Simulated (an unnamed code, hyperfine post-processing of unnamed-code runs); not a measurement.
# From spin density to shift: 23Na in NaMnF4

A spin-polarised calculation (DFT, PBEsol+U, plane-wave PAW, default files (PAW set soft_2), collinear spin, scalar-relativistic; the unnamed code) with all Mn moments parallel (S = 2 each) puts a spin density ρ↑ − ρ↓ of 0.02672 e/Å³, counted along the moments, at one Na nucleus (6 Mn through links of 96° (2), 110° (2), 126° (2) and 136° (2)). Take g = 2, spin-only moments and Θ = 0 K (a pure Curie law); γ/2π of 23Na is 11.2688 MHz/T.

**Task.** Find the contact field, the hyperfine constant and the contact shift at 340 K and 270 K, supposing that the crystal is a paramagnet with these local moments at both.

1. A spin density ρ_s carries a moment density μB ρ_s, and the contact field is B_c = (2μ₀/3) μB ρ_s. For 1 e/Å³ that is 7.769 T, so B_c = 0.2076 T.

2. With H = A S·I summed over the ions, A = γB_c/(2πS) = 11.2688 × 0.2076 / 2 = 1.17 MHz.

3. In a field B0 the paramagnet reaches only a fraction of saturation, M/M_sat = g μB (S + 1) B0 / [3 k_B (T − Θ)]. At 340 K this is 3.9513e-03 per tesla, or 4.62 % at 11.7 T.

4. The shift is that fraction of B_c over B0, so B0 drops out: δ = 0.2076 × 3.9513e-03 × 10⁶ = 820 ppm at 340 K.

5. At 270 K it scales by (340 − Θ)/(270 − Θ) = 1.259, to 1030 ppm.

6. The sign says that the spin at the nucleus is parallel to the Mn moments, as where half-filled orbitals delocalise onto the site. Over this level and the 2 others of the session's ladder with the same moment and an open gap (any hybrids aside), the field runs from 0.186 to 0.226 T. Spin flips in this cell gave a rough Θ of 61 K, not relied on, which would scale the first shift by 1.22. Orbital and pseudocontact parts are not included.

Run time: 15 s on 4 threads of Arm Neoverse V2, shared host (unnamed code, SCF and fields at the nuclei, PBEsol+U, spin-polarised, NaMnF4, 12 atoms, k-mesh 4×4×4, cutoff 420 eV).

[Hosts, paths, dates, database ids (printed as entryN), source tags and the programs' standing remarks are cut or masked in the printed files.]
